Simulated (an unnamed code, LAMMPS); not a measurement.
**What do other settings change for Li+ triflate in propylene carbonate and dimethoxyethane at 370 K (166 atoms)?**

Density of this cell: 1.08 g/cm³. The cell holds 166 atoms: 42 C, 30 O, 84 H, 2 S, 6 F and 2 Li. Its edges and angles: a = 12.470 Å, b = 12.470 Å, c = 12.470 Å, α = 90.0°, β = 90.0°, γ = 90.0°. 4 propylene carbonate, 6 dimethoxyethane, 2 Li+, 2 triflate placed at random, at 1.08 g/cm³; overlaps pushed apart, then 10 ps at 550 K with Joung-Cheatham ions (J. Phys. Chem. B 112, 9020 (2008)); MMFF94 bonds, angles, torsions, charges and radii (Halgren, J. Comput. Chem. 17, 490 (1996)) in harmonic and 12-6 forms; charges of ions scaled by 0.8. Snapshot after 30 ps at 370 K and fixed volume.

Geometry: as in the input.

Reference run: Kohn-Sham DFT, PBE+D4, PAW (set soft_2), plane waves (unnamed code), cutoff 420 eV, Γ point, fixed occupations.

* r.m.s. force component: 1.086 eV/Å
* pressure: 1.3 GPa
* gap (highest filled to lowest empty level): 4.053 eV
* SCF cycles: 10
* time: 27 s on 8 threads of AMD EPYC 7R43, shared host

**Question.** The same geometry is run again with each of these changes. How far do the results move, and how long does each run take?
- k-mesh 2×2×2
- dispersion off
- cutoff 250 eV
- functional LDA (no dispersion)
- own harder PAW set (1050 eV)
- functional r2SCAN+D4 (500 eV)
- cutoff 600 eV

Each row is set against the plane-wave reference (Kohn-Sham DFT, PBE+D4, PAW (set soft_2), plane waves; r.m.s. force component 1.09 eV/Å). Energies are set beside the reference only for runs with its functional, potentials and electron count. The program adds a Pulay correction for the finite basis to its stress, so pressure follows the cutoff otherwise than in a code without one. Times are for 8 threads of AMD EPYC 7R43, shared host. The reference's time includes grids, which some other runs skip.

```
                           run  Δ force, r.m.s. (meV/Å)  share of r.m.s. force (%)  Δ energy (meV/atom)  Δ pressure (GPa)  Δ gap (eV)  cycles     time  host memory (GiB)
                     reference                        -                          -                    -                 -           -      10     27 s                2.7
                  k-mesh 2×2×2                    0.387                     0.0357                0.105           -8.0e-4     -0.0075      10  3.2 min                 12
                dispersion off                     6.52                      0.601                    -             0.560           0      10     21 s                2.7
                 cutoff 250 eV                      330                       30.4                  635              2.16      0.0329      11     13 s                1.5
functional LDA (no dispersion)                      311                       28.6                    -             -2.22      -0.170      11     23 s                2.5
  own harder PAW set (1050 eV)                     11.1                       1.03                    -            0.0254      0.0035      17  2.3 min                9.6
 functional r2SCAN+D4 (500 eV)                      187                       17.3                    -             -1.81       0.561      11     49 s                5.6
                 cutoff 600 eV                     4.80                      0.443                -3.41           -0.0237      2.0e-4      10     33 s                4.1
```

Among the changes of functional, dispersion, potentials or spin set against this reference, functional LDA (no dispersion) moves the forces most, by 311 meV/Å r.m.s. (29 %). Among numerical settings the force difference runs from 0.39 meV/Å (k-mesh 2×2×2) to 330 meV/Å (cutoff 250 eV). 

[Logs are printed without paths, hosts, clocks, repeated set-up lines and the standing remarks that a program may print on its own settings, such as how far it seeks lower states.]

[Hosts, paths, dates, database ids (printed as entryN), source tags and the programs' standing remarks are cut or masked in the printed files.]

[The MMFF94 radii named for the starting cell were scaled by 0.96; in molecules described by MMFF94, hydrogen bound to N, O or S took a small fixed 12-6 site in their place.]
